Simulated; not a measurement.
# The vacancy V_Cd in CdS (P6_3mc) at charge +1

One charge state (+1) of a vacancy in CdS (P6_3mc), run in a cell of 72 host atoms with 1 Cd taken out.

Calculated with an electronic-structure code; plane-wave PAW DFT, r2SCAN; relaxation and single points of a defect supercell at fixed charge in a uniform background.

## 1. Set-up

The cell holds 71 atoms: 35 Cd and 36 S. Its edges and angles: a = 12.492 Å, b = 12.492 Å, c = 13.535 Å, α = 90.0°, β = 90.0°, γ = 120.0°. It derives from CdS (space group P6_3mc). Nearest the centre at fractional (0.444, 0.556, 0.500): S11 at 2.54 Å, S42 at 2.54 Å, S35 at 2.54 Å, S39 at 2.55 Å, Cd40 at 4.15 Å, Cd9 at 4.15 Å, Cd13 at 4.15 Å, Cd44 at 4.15 Å. The cell carries charge +1.

As a file:

```xyz
71
Lattice="12.4917 0.0000 0.0000 -6.2458 10.8181 0.0000 0.0000 0.0000 13.5350" Properties=species:S:1:pos:R:3 pbc="T T T"
Cd    2.0819    1.2020    3.3845
Cd    0.0000    2.4040    0.0007
S     2.0819    1.2020    5.9344
S     0.0000    2.4040    2.5506
Cd    2.0819    1.2020   10.1520
Cd    0.0000    2.4040    6.7682
S     2.0819    1.2020   12.7019
S     0.0000    2.4040    9.3181
Cd    0.0000    4.8080    3.3845
Cd   -2.0819    6.0101    0.0007
S     0.0000    4.8080    5.9344
S    -2.0819    6.0101    2.5506
Cd    0.0000    4.8080   10.1520
Cd   -2.0819    6.0101    6.7682
S     0.0000    4.8080   12.7019
S    -2.0819    6.0101    9.3181
Cd   -2.0819    8.4141    3.3845
Cd   -4.1639    9.6161    0.0007
S    -2.0819    8.4141    5.9344
S    -4.1639    9.6161    2.5506
Cd   -2.0819    8.4141   10.1520
Cd   -4.1639    9.6161    6.7682
S    -2.0819    8.4141   12.7019
S    -4.1639    9.6161    9.3181
Cd    6.2458    1.2020    3.3845
Cd    4.1639    2.4040    0.0007
S     6.2458    1.2020    5.9344
S     4.1639    2.4040    2.5506
Cd    6.2458    1.2020   10.1520
Cd    4.1639    2.4040    6.7682
S     6.2458    1.2020   12.7019
S     4.1639    2.4040    9.3181
Cd    4.1639    4.8080    3.3845
Cd    2.0819    6.0101    0.0007
S     4.1639    4.8080    5.9344
S     2.0819    6.0101    2.5506
Cd    4.1639    4.8080   10.1520
S     4.1639    4.8080   12.7019
S     2.0819    6.0101    9.3181
Cd    2.0819    8.4141    3.3845
Cd    0.0000    9.6161    0.0007
S     2.0819    8.4141    5.9344
S     0.0000    9.6161    2.5506
Cd    2.0819    8.4141   10.1520
Cd    0.0000    9.6161    6.7682
S     2.0819    8.4141   12.7019
S     0.0000    9.6161    9.3181
Cd   10.4097    1.2020    3.3845
Cd    8.3278    2.4040    0.0007
S    10.4097    1.2020    5.9344
S     8.3278    2.4040    2.5506
Cd   10.4097    1.2020   10.1520
Cd    8.3278    2.4040    6.7682
S    10.4097    1.2020   12.7019
S     8.3278    2.4040    9.3181
Cd    8.3278    4.8080    3.3845
Cd    6.2458    6.0101    0.0007
S     8.3278    4.8080    5.9344
S     6.2458    6.0101    2.5506
Cd    8.3278    4.8080   10.1520
Cd    6.2458    6.0101    6.7682
S     8.3278    4.8080   12.7019
S     6.2458    6.0101    9.3181
Cd    6.2458    8.4141    3.3845
Cd    4.1639    9.6161    0.0007
S     6.2458    8.4141    5.9344
S     4.1639    9.6161    2.5506
Cd    6.2458    8.4141   10.1520
Cd    4.1639    9.6161    6.7682
S     6.2458    8.4141   12.7019
S     4.1639    9.6161    9.3181
```

Screening for the image-charge correction: ε∞ = (6.29, 6.29, 6.38), ε0 = (9.82, 9.82, 10.49), computed on the host (DFPT, PBEsol, on the r2SCAN cell), and a cell off the functional's own equilibrium shifts the ionic part.

The cell's shortest repeat is 12.5 Å.

The run is spin-polarised, with the moment locked to 3 μB.

## 2. Geometry, r2SCAN

Random displacements of about 0.05 Å break the site symmetry at the start, so that the relaxation can reach a distorted minimum if there is one. Forces are taken at one point at (¼, ¼, ¼). The cell holds 1 electron fewer than the neutral one, with a uniform background that keeps it neutral on the whole. The moment is locked at 3 μB to get this spin state; other moments, where tried, are runs of their own.

File qp1_M3.relax/input.yaml:

```yaml
crystal:
  lattice:
    - [4.16389211, -3.0e-08, 0.0]
    - [-2.08194603, 3.60603636, 0.0]
    - [0.0, 0.0, 6.76750658]
  atoms:
    - { symbol: Cd, position: [0.66666667, 0.33333333, 0.50010523] }
    - { symbol: Cd, position: [0.33333333, 0.66666667, 0.00010523] }
    - { symbol: S, position: [0.66666667, 0.33333333, 0.87689477] }
    - { symbol: S, position: [0.33333333, 0.66666667, 0.37689477] }
  supercell: [3, 3, 2]
  defects: [{ vacancy: 37 }]
total_charge: 1
basis:
  ecutwfc: 500
  xc_grid: 2
hamiltonian:
  xc: r2scan
  pseudopotentials: { kind: paw, paw: { folder: soft_1 } }
kpoints:
  mp_grid: { grid: [1, 1, 1], shift: [0.25, 0.25, 0.25] }
magnetization:
  spin_polarized: true
  initial_magnetization: 3
  spin_locking: { lock_magnetization: hard }
scf:
  occupations: { method: fixed }
  max_iter: 80
output:
  forces: true
  charged_corrections: { epsilon: [6.29, 6.29, 6.38], static_epsilon: [9.82, 9.82, 10.49] }
relax:
  f_tol: 0.02
  max_steps: 80
  random_displacement: { amplitude: 0.05, seed: 6033 }
checkpoint:
  write: "../qp1_M3.relax.run"
  compress: false
  write_wavefunctions: true
  write_every: 100000
```

On the command line:

```sh
> dft run input.yaml --threads 6 --pin off --max-ram 37683MiB --backend cuda --events-out ev --progress --plain --runs-dir out
```

Numbers of over 12 decimals in the logs are rounded to 6 here.

Output:

```text
[... repeated set-up lines and file paths are left out, and long positions are rounded to six places ...]
Warning: This run holds its total moment fixed (magnetization.spin_locking.lock_magnetization: hard) and mixes its density by anderson or broyden (scf.mixing.algorithm, typed or taken by auto). [...]
Engine: dft, x86_64-unknown-linux-gnu
Pseudopotentials: kind: paw
Pseudopotential: Cd, paw, valence charge 20, recommended cutoff 500 eV (meta_gga), soft_1/Cd.paw
Pseudopotential: S, paw, valence charge 6, recommended cutoff 500 eV (meta_gga), soft_1/S.paw
Functional definition: r2SCAN
  parameter k0 = 0.174
  parameter k1 = 0.065
  parameter a1 = 4.9479
  exchange = r2scan_x(k0 = k0, k1 = k1, a1 = a1)
  correlation = r2scan_c
device memory: the entry about to start is reckoned to put 13.5 GiB on a device that reports 39.0 GiB free
GPU FFT provider: cuFFT
GPU libraries: cuBLAS 13.8.2, cuFFT 12.4.0, cuSOLVER 12.3.4
Crystal: 71 atoms, lattice volume = 1829.072 Å³
Basis set: ecut = 500 eV, 46549 PW (Γ), exchange–correlation on 192×192×200 points (8 copies of the dense FFT grid, shifted against one another)
Bands: 551, of which v1, the nominal top of the filled ones, is band 458 counted from 1 (457 counted from 0)
Symmetry: 1 space group operations
k-points: 1
Non-local potential: Cd, projectors of the file, l = 0: 3, l = 1: 2, l = 2: 2, l = 3: 1
Non-local potential: S, projectors of the file, l = 0: 2, l = 1: 2, l = 2: 1
PAW form: soft (Blöchl's): semilocal exchange-correlation on the pseudo side does not see the compensation charge
PAW frozen core: Cd, regenerated for the run's functional (the file was generated under x = pbe(κ = 0.804, μ = 0.219515), c = pbe(β = 0.066725))
PAW frozen core: S, regenerated for the run's functional (the file was generated under x = pbe(κ = 0.804, μ = 0.219515), c = pbe(β = 0.066725))
PAW one-centre angular grid: Cd, 590 points (default); XC on 160 Gauss nodes
PAW one-centre angular grid: S, 302 points (default); XC on 160 Gauss nodes
Initial density: superposition of atomic densities (chi_scale 0.1, normalization cell, long waves kept (reshape's long-wave potential 0.18 eV rms))
Starting moments: Σ|m| = 3 μB on 71 of 71 sites
Initial wavefunctions: pseudopotential atomic-orbital guess
GPU buffer pool allocated for 921600 grid points (all kernels)
GPU transforms: local potential and band sums: pruned to the plane-wave sphere, on 96×96×100
Functional: x = r2scan, c = r2scan; τ floored in thin density (d = 2e-4 eV/Å³)
iter 1 solved again at ethr=2.04e-3 eV; its pass at ethr=3.10e-3 eV (dr2=1.87e1 eV) is discarded
SCF iter   1: F=—  HF=-322057.844896 eV  |F-HF|=—  |Δ(HF+E_count)|=         —  Δρ=1.91e-2 (↑1.60e-2 ↓1.91e-2)  dr2=1.87e1  dr2_τ=1.35e-1  dr2_m=3.60e-1  M=3.000 μB ∫|m|=3.154 μB  β_m=1.20  ethr=2.04e-3  ⟨swp⟩=1.0  Hψ=4386  notcnv=0  defer=176
preconditioner: auto → Resta (q_TF=auto, 2.431 Å⁻¹)  ε∞=4.2  [insulator: Δε(μ)=0.235 eV  Ē_g=12.195 eV  n_scr=442 (ndim 8)  ℏωp=21.9 eV  f_vac=0.085  ε∞_Penn≈4.2]
spin=Collinear: Resta preconditioning applied to the charge; magnetization (m = ρ↑ − ρ↓) channel mixes plain (no charge-response kernel on spin).
SCF iter   2: F=—  HF=-322057.053133 eV  |F-HF|=—  |Δ(HF+E_count)|=   7.92e-1  Δρ=1.13e-2 (↑1.12e-2 ↓1.13e-2)  dr2=8.54e0  dr2_τ=1.28e-1  dr2_m=1.16e-2  M=3.000 μB ∫|m|=3.385 μB  β_m=1.20  ethr=2.04e-3  ⟨swp⟩=2.0  Hψ=1504  notcnv=0  defer=181  κ⁻¹=1.0e0(r=1)
SCF iter   3: F=—  HF=-322057.035230 eV  |F-HF|=—  |Δ(HF+E_count)|=   1.79e-2  Δρ=4.94e-3 (↑4.94e-3 ↓4.83e-3)  dr2=1.31e0  dr2_τ=1.50e-2  dr2_m=3.26e-2  M=3.000 μB ∫|m|=3.465 μB  β_m=1.20  ethr=9.33e-4  ⟨swp⟩=3.0  Hψ=1838  notcnv=0  defer=182  κ⁻¹=9.4e-2(r=2)
SCF iter   4: F=—  HF=-322057.337173 eV  |F-HF|=—  |Δ(HF+E_count)|=   3.02e-1  Δρ=4.30e-3 (↑3.05e-3 ↓4.30e-3)  dr2=1.45e0  dr2_τ=6.73e-3  dr2_m=3.37e-2  M=3.000 μB ∫|m|=3.390 μB  β_m=1.20  ethr=1.44e-4  ⟨swp⟩=2.5  Hψ=1535  notcnv=0  defer=183  κ⁻¹=2.7e-2(r=3)
SCF iter   5: F=—  HF=-322057.336537 eV  |F-HF|=—  |Δ(HF+E_count)|=   6.36e-4  Δρ=3.78e-3 (↑2.98e-3 ↓3.78e-3)  dr2=1.16e0  dr2_τ=5.31e-3  dr2_m=1.71e-2  M=3.000 μB ∫|m|=3.383 μB  β_m=1.20  ethr=1.44e-4  ⟨swp⟩=1.5  Hψ=924  notcnv=0  defer=182  κ⁻¹=1.7e-3(r=4)
SCF iter   6: F=—  HF=-322057.412832 eV  |F-HF|=—  |Δ(HF+E_count)|=   7.63e-2  Δρ=2.33e-3 (↑1.31e-3 ↓2.33e-3)  dr2=4.11e-1  dr2_τ=3.03e-3  dr2_m=2.00e-2  M=3.000 μB ∫|m|=3.436 μB  β_m=1.20  ethr=1.27e-4  ⟨swp⟩=3.0  Hψ=1787  notcnv=0  defer=183  κ⁻¹=4.7e-4(r=5)
SCF iter   7: F=—  HF=-322057.397267 eV  |F-HF|=—  |Δ(HF+E_count)|=   1.56e-2  Δρ=1.72e-3 (↑6.82e-4 ↓1.72e-3)  dr2=2.32e-1  dr2_τ=1.35e-3  dr2_m=1.18e-2  M=3.000 μB ∫|m|=3.380 μB  β_m=1.20  ethr=4.50e-5  ⟨swp⟩=2.0  Hψ=1796  notcnv=0  defer=183  κ⁻¹=2.4e-4(r=6)
SCF iter   8: F=—  HF=-322057.411670 eV  |F-HF|=—  |Δ(HF+E_count)|=   1.44e-2  Δρ=1.56e-3 (↑5.37e-4 ↓1.56e-3)  dr2=2.08e-1  dr2_τ=1.13e-3  dr2_m=9.55e-3  M=3.000 μB ∫|m|=3.385 μB  β_m=1.20  ethr=2.53e-5  ⟨swp⟩=1.5  Hψ=1209  notcnv=0  defer=183  κ⁻¹=1.9e-4(r=7)
SCF iter   9: F=—  HF=-322057.413468 eV  |F-HF|=—  |Δ(HF+E_count)|=   1.80e-3  Δρ=7.40e-4 (↑3.19e-4 ↓7.40e-4)  dr2=3.90e-2  dr2_τ=3.02e-4  dr2_m=2.13e-3  M=3.000 μB ∫|m|=3.364 μB  β_m=1.20  ethr=2.27e-5  ⟨swp⟩=3.0  Hψ=1530  notcnv=0  defer=183  κ⁻¹=1.1e-4(r=8)
SCF iter  10: F=—  HF=-322057.422851 eV  |F-HF|=—  |Δ(HF+E_count)|=   9.38e-3  Δρ=3.78e-4 (↑2.67e-4 ↓3.78e-4)  dr2=9.81e-3  dr2_τ=7.68e-5  dr2_m=2.69e-4  M=3.000 μB ∫|m|=3.351 μB  β_m=1.20  ethr=4.26e-6  ⟨swp⟩=2.0  Hψ=1530  notcnv=0  defer=183  κ⁻¹=6.5e-5(r=8)
SCF iter  11: F=—  HF=-322057.419890 eV  |F-HF|=—  |Δ(HF+E_count)|=   2.96e-3  Δρ=2.03e-4 (↑1.56e-4 ↓2.03e-4)  dr2=2.25e-3  dr2_τ=2.42e-5  dr2_m=1.14e-4  M=3.000 μB ∫|m|=3.357 μB  β_m=1.20  ethr=1.07e-6  ⟨swp⟩=2.0  Hψ=1709  notcnv=0  defer=183  κ⁻¹=1.9e-4(r=8)
SCF iter  12: F=—  HF=-322057.420664 eV  |F-HF|=—  |Δ(HF+E_count)|=   7.74e-4  Δρ=1.31e-4 (↑8.49e-5 ↓1.31e-4)  dr2=1.23e-3  dr2_τ=7.43e-6  dr2_m=4.23e-5  M=3.000 μB ∫|m|=3.358 μB  β_m=1.20  ethr=2.46e-7  ⟨swp⟩=2.0  Hψ=1521  notcnv=0  defer=183  κ⁻¹=9.0e-5(r=8)
SCF iter  13: F=—  HF=-322057.420739 eV  |F-HF|=—  |Δ(HF+E_count)|=   7.53e-5  Δρ=8.15e-5 (↑7.03e-5 ↓8.15e-5)  dr2=5.12e-4  dr2_τ=2.97e-6  dr2_m=6.83e-6  M=3.000 μB ∫|m|=3.358 μB  β_m=1.20  ethr=1.34e-7  ⟨swp⟩=2.0  Hψ=1524  notcnv=0  defer=183  κ⁻¹=4.3e-5(r=8)
SCF iter  14: F=—  HF=-322057.420929 eV  |F-HF|=—  |Δ(HF+E_count)|=   1.89e-4  Δρ=6.42e-5 (↑3.72e-5 ↓6.42e-5)  dr2=3.17e-4  dr2_τ=1.84e-6  dr2_m=1.30e-5  M=3.000 μB ∫|m|=3.358 μB  β_m=1.20  ethr=5.59e-8  ⟨swp⟩=2.0  Hψ=1526  notcnv=0  defer=183  κ⁻¹=8.5e-5(r=8)
[...]
SCF iter  14: F=—  HF=-322057.987024 eV  |F-HF|=—  |Δ(HF+E_count)|=   5.15e-7  Δρ=4.98e-6 (↑3.82e-6 ↓4.98e-6)  dr2=1.47e-6  dr2_τ=1.06e-8  dr2_m=5.09e-8  M=3.000 μB ∫|m|=3.365 μB  β_m=1.20  ethr=5.43e-10  ⟨swp⟩=2.0  Hψ=1526  notcnv=0  defer=179  κ⁻¹=1.5e-4(r=8)
SCF iter  15: F=—  HF=-322057.987025 eV  |F-HF|=—  |Δ(HF+E_count)|=   4.40e-7  Δρ=2.78e-6 (↑1.62e-6 ↓2.78e-6)  dr2=5.13e-7  dr2_τ=3.56e-9  dr2_m=2.83e-8  M=3.000 μB ∫|m|=3.365 μB  β_m=1.20  ethr=1.61e-10  ⟨swp⟩=2.0  Hψ=1526  notcnv=0  defer=179  κ⁻¹=9.9e-5(r=8)
SCF iter  16: F=—  HF=-322057.987025 eV  |F-HF|=—  |Δ(HF+E_count)|=   7.74e-8  Δρ=2.00e-6 (↑8.45e-7 ↓2.00e-6)  dr2=2.55e-7  dr2_τ=1.82e-9  dr2_m=1.63e-8  M=3.000 μB ∫|m|=3.365 μB  β_m=1.20  ethr=5.61e-11  ⟨swp⟩=2.0  Hψ=1558  notcnv=0  defer=179  κ⁻¹=4.3e-5(r=8)
SCF iter  17: F=—  HF=-322057.987025 eV  |F-HF|=—  |Δ(HF+E_count)|=   6.44e-8  Δρ=1.10e-6 (↑5.41e-7 ↓1.10e-6)  dr2=8.25e-8  dr2_τ=5.95e-10  dr2_m=4.71e-9  M=3.000 μB ∫|m|=3.365 μB  β_m=1.20  ethr=1.09e-11  ⟨swp⟩=2.0  Hψ=3244  notcnv=0  κ⁻¹=3.0e-4(r=8)
SCF iter  18: F=—  HF=-322057.987025 eV  |F-HF|=—  |Δ(HF+E_count)|=   6.86e-8  Δρ=9.64e-7 (↑4.18e-7 ↓9.64e-7)  dr2=5.39e-8  dr2_τ=5.19e-10  dr2_m=3.77e-9  M=3.000 μB ∫|m|=3.365 μB  β_m=1.20  ethr=9.02e-12  ⟨swp⟩=3.0  Hψ=2626  notcnv=0  κ⁻¹=3.7e-4(r=8)
SCF iter  19: F=-322057.987025 eV  HF=-322057.987025 eV  |F-HF|=4.60e-9  |Δ(HF+E_count)|=   7.39e-9  Δρ=5.41e-7 (↑3.89e-7 ↓5.41e-7)  dr2=1.69e-8  dr2_τ=1.31e-10  dr2_m=5.53e-10  M=3.000 μB ∫|m|=3.365 μB  ethr=5.89e-12  ⟨swp⟩=3.0  Hψ=2582  notcnv=0
SCF 4 converged in 19 iterations: F = -322057.987025 eV  dr2 = 1.69e-8
relax step   4: F+E_penalty+E_count = -322057.98702483 eV  Δ(F+E_penalty+E_count) = -1.002e-2 eV  max|allowed force component| = 1.675e-2 eV/Å  Δτ_max = 0.0462 Å  (19 SCF iters, accepted)
NSCF: frozen V_eff on 1 k-points
the band table was solved once a step of the walk had ended and its energy, with any forces and stress, was formed, with the checks that follow a solve (5524 applications of the Hamiltonian). They found nothing against the state; [...]
iter 1 solved again at ethr=1.84e-12 eV; its pass at ethr=3.10e-3 eV (dr2=1.68e-8 eV) is discarded
SCF iter   1: F=—  HF=-322057.987025 eV  |F-HF|=—  |Δ(HF+E_count)|=         —  Δρ=5.42e-7 (↑3.89e-7 ↓5.42e-7)  dr2=1.69e-8  dr2_τ=1.31e-10  dr2_m=5.57e-10  M=3.000 μB ∫|m|=3.365 μB  β_m=1.20  ethr=1.84e-12  ⟨swp⟩=2.0  Hψ=3975  notcnv=0
SCF iter   2: F=-322057.987025 eV  HF=-322057.987025 eV  |F-HF|=4.07e-9  |Δ(HF+E_count)|=  5.82e-11  Δρ=4.00e-7 (↑3.25e-7 ↓4.00e-7)  dr2=1.40e-8  dr2_τ=5.37e-11  dr2_m=1.07e-10  M=3.000 μB ∫|m|=3.365 μB  ethr=1.84e-12  ⟨swp⟩=3.0  Hψ=1990  notcnv=0
SCF 5 converged in 2 iterations: F = -322057.987025 eV  dr2 = 1.40e-8
NSCF: frozen V_eff on 1 k-points
the band table was solved once a step of the walk had ended and its energy, with any forces and stress, was formed, with the checks that follow a solve (3932 applications of the Hamiltonian). They found nothing against the state; [...]
SCF converged after 2 iterations
Stability not checked: this state was not tested for a lower state beside it, because the mixer in use, unlike msr1, does not test its closes by its own steps (another_mixer; see scf.mixing.algorithm and scf.lower_state_search)
Magnetization: 3.0000 μB (459.0000 up, 456.0000 down)
Absolute magnetization: 3.3690 μB (∫|ρ↑−ρ↓|, with the PAW one-centre terms)
Spin contamination: 0.0139 ħ² per cell (⟨S²⟩ above its minimum at these occupations)
Per-site moments (μB) at R_I (Å): [(0.00198847, 1.049102), (0.00379913, 1.048543), (0.017448, 1.047363), [... 68 left out ...]
Free energy (F): -322057.987025 eV
Harris-Foulkes:  -322057.987025 eV  (|F-HF|=4.07e-9)
Internal energy: -322057.987025 eV  (E = F + TS)
E sigma→0 (E₀):  -322057.987025 eV
Fermi energy:    5.811551 (↑ 5.811551, ↓ 5.796172) eV
--- Per-component energies (eV) ---
  E_band       = -19151.219595
  E_kinetic    = 19176.505573
  E_local      = -145660.613359  (includes V_loc(G=0)·N_el)
  E_nonlocal   = 5486.317268
  E_hartree    = 66286.159409
  E_xc         = -8200.029254
  E_vxc        = -10755.509704  (∫ρ·V_xc dr)
  E_paw        = -166477.013845  (= ΣΔE_a)
  E_vpaw       = -20641.668594  (= ΣTr[D̂ρ^β])
  E_aug_tail   = 0.000326  (compensation charges beyond the density's cutoff)
  E_vtau       = 671.432593  (kinetic-family band-sum trace: ∫τ·v_τ [+ j·A + Jᵃ·Aᵃ] dr)
  E_ewald      = -92645.594776
  E_core_change = -23.718368  (= ΣΔE_core)
  E_smearing   = -0.000000  (= −TS)
  E_closure    = 0.000000  (closes the sum)
  E_deformation_potential = 12.259135  (in the stress; not in F)
  Σ components = -322057.987025   (vs F -322057.987025, Δ=0.00e0)
--- Forces (eV/Å), atoms counted from 1 ---
  atom   1  Cd     0.00265471    -0.00737699     0.00425177
  atom   2  Cd     0.01124719    -0.00664752     0.00065172
  [... 6 atoms left out ...]
  atom   9  Cd     0.00076959     0.00380900    -0.00473035
  [... 1 atom left out ...]
  atom  11  S     -0.00517859     0.00572496     0.00603393
  [... 1 atom left out ...]
  atom  13  Cd     0.00309765     0.00857394    -0.01213861
  [... 19 atoms left out ...]
  atom  33  Cd    -0.00899455     0.00576111     0.00140598
  [... 1 atom left out ...]
  atom  35  S      0.01453426    -0.00420500    -0.00028684
  [... 1 atom left out ...]
  atom  37  Cd    -0.00124902    -0.01151771    -0.00792993
  [... 1 atom left out ...]
  atom  39  S     -0.00562580     0.00315422     0.01250562
  atom  40  Cd     0.00093369    -0.00164698    -0.00664139
  [... 1 atom left out ...]
  atom  42  S      0.00128678     0.00276860     0.00357923
  [... 1 atom left out ...]
  atom  44  Cd     0.01118253    -0.00391151    -0.01405957
  [... 27 atoms left out ...]
  max |Σ_I F_I| component: 2.62e-3 eV/Å
--- Charged-cell corrections in eV (Makov–Payne, q = +1.000 e, ε = [9.820, 9.820, 10.490]) ---
  F (periodic)     = -322057.987025  (uncorrected; the corrections below are reported, never added to it)
  E_corr1          = +0.166944  (monopole, q²α_M/2ε̄L, of the cell on which ε is isotropic)
  F Makov-Payne    = -322057.820081  (F + E_corr1; no measured alignment; for a localised charge, not one spread in a band: unchecked)
  no potential alignment in this run, which stands beside a crystal: run the host's input off dft write-host-input, and read the two finished runs by dft place-levels (neither reads a slab, a wire or a sheet, whose cell leaves a vacuum)
--- Band table (eV) ---
  k-point 0 ↑: bands = ["-98.0391", "-98.0051", "-98.0006", "-97.9903", [... 543 left out ...] "13.5574", "13.5731", "13.5820", "13.6065"]
  k-point 0 ↓: bands = ["-98.0233", "-97.9899", "-97.9854", "-97.9831", [... 543 left out ...] "13.5816", "13.5933", "13.6001", "13.6313"]
--- Relaxed structure (4 steps of the walk, 4 accepted, 0 SCFs on fresh bases) ---
  F+E_penalty+E_count = -322057.98702483 eV   max|allowed force component| = 1.675e-2 eV/Å
  atoms:
    - { symbol: Cd, position: [0.223757, 0.111280, 0.250377] }
    - { symbol: Cd, position: [0.111425, 0.224091, 0.000353] }
    [... 6 atoms left out ...]
    - { symbol: Cd, position: [0.228113, 0.446268, 0.253072] }
    [... 1 atom left out ...]
    - { symbol: S, position: [0.223417, 0.446562, 0.440476] }
    [... 1 atom left out ...]
    - { symbol: Cd, position: [0.224533, 0.444218, 0.746369] }
    [... 19 atoms left out ...]
    - { symbol: Cd, position: [0.556766, 0.444832, 0.254254] }
    [... 1 atom left out ...]
    - { symbol: S, position: [0.556008, 0.445734, 0.440781] }
    [... 1 atom left out ...]
    - { symbol: Cd, position: [0.554814, 0.445565, 0.745317] }
    [... 1 atom left out ...]
    - { symbol: S, position: [0.443483, 0.554371, 0.680938] }
    - { symbol: Cd, position: [0.555060, 0.773809, 0.253978] }
    [... 1 atom left out ...]
    - { symbol: S, position: [0.552766, 0.774063, 0.440298] }
    [... 1 atom left out ...]
    - { symbol: Cd, position: [0.553724, 0.774132, 0.745478] }
    [... 27 atoms left out ...]
```

Run time: 32 s. Hardware: 1 × NVIDIA H100 80GB HBM3 with 6 threads of AMD EPYC 7R13 (Zen 3), shared host; peak memory 4.7 GiB; 57 s of CPU time.

The steps of the relaxation:

```tsv
step	energy less that of the first step (eV)	largest force component (eV/Å)
1	0.0000	0.6154
2	-0.5132	0.1572
3	-0.5560	0.0656
4	-0.5660	0.0168
```

The atoms that moved most (Å, from the sites as typed, ahead of the random displacement, the mean shift of all atoms taken out):

```tsv
atom	dx	dy	dz	length
S39	-0.010	-0.013	-0.107	0.108
Cd44	-0.006	-0.039	-0.067	0.078
Cd37	-0.022	0.012	-0.069	0.074
Cd9	0.056	0.020	0.036	0.070
Cd40	0.013	-0.043	0.048	0.065
Cd13	0.024	-0.002	-0.055	0.060
Cd33	0.007	0.004	0.052	0.052
S38	-0.006	0.004	-0.050	0.051
```

The largest force component ends at 0.0168 eV/Å, within the tolerance of 0.02 eV/Å. The energy fell by 0.57 eV, counted from the randomly displaced start.

The atoms nearest to the centre after the run:

```tsv
atom	distance (Å)
S39	2.448
S42	2.498
S11	2.523
S35	2.526
Cd44	4.077
Cd9	4.081
Cd40	4.083
Cd37	4.087
Cd13	4.096
Cd33	4.110
Cd69	4.130
Cd30	4.134
Cd45	4.137
Cd6	4.139
Cd61	4.146
```

[end of part 1 of 2]

[Logs are printed without paths, hosts, clocks, repeated set-up lines and the standing remarks that a program may print on its own settings, such as how far it seeks lower states.]

[Hosts, paths, dates, database ids (printed as entryN), source tags and the programs' standing remarks are cut or masked in the printed files.]

[A defect's name tells the site on which it was built; relaxed atoms can leave that site.]

[For some hosts the program warned that the k-mesh of the response run may be too coarse for force constants and the static dielectric constant; such warnings are not shown here.]
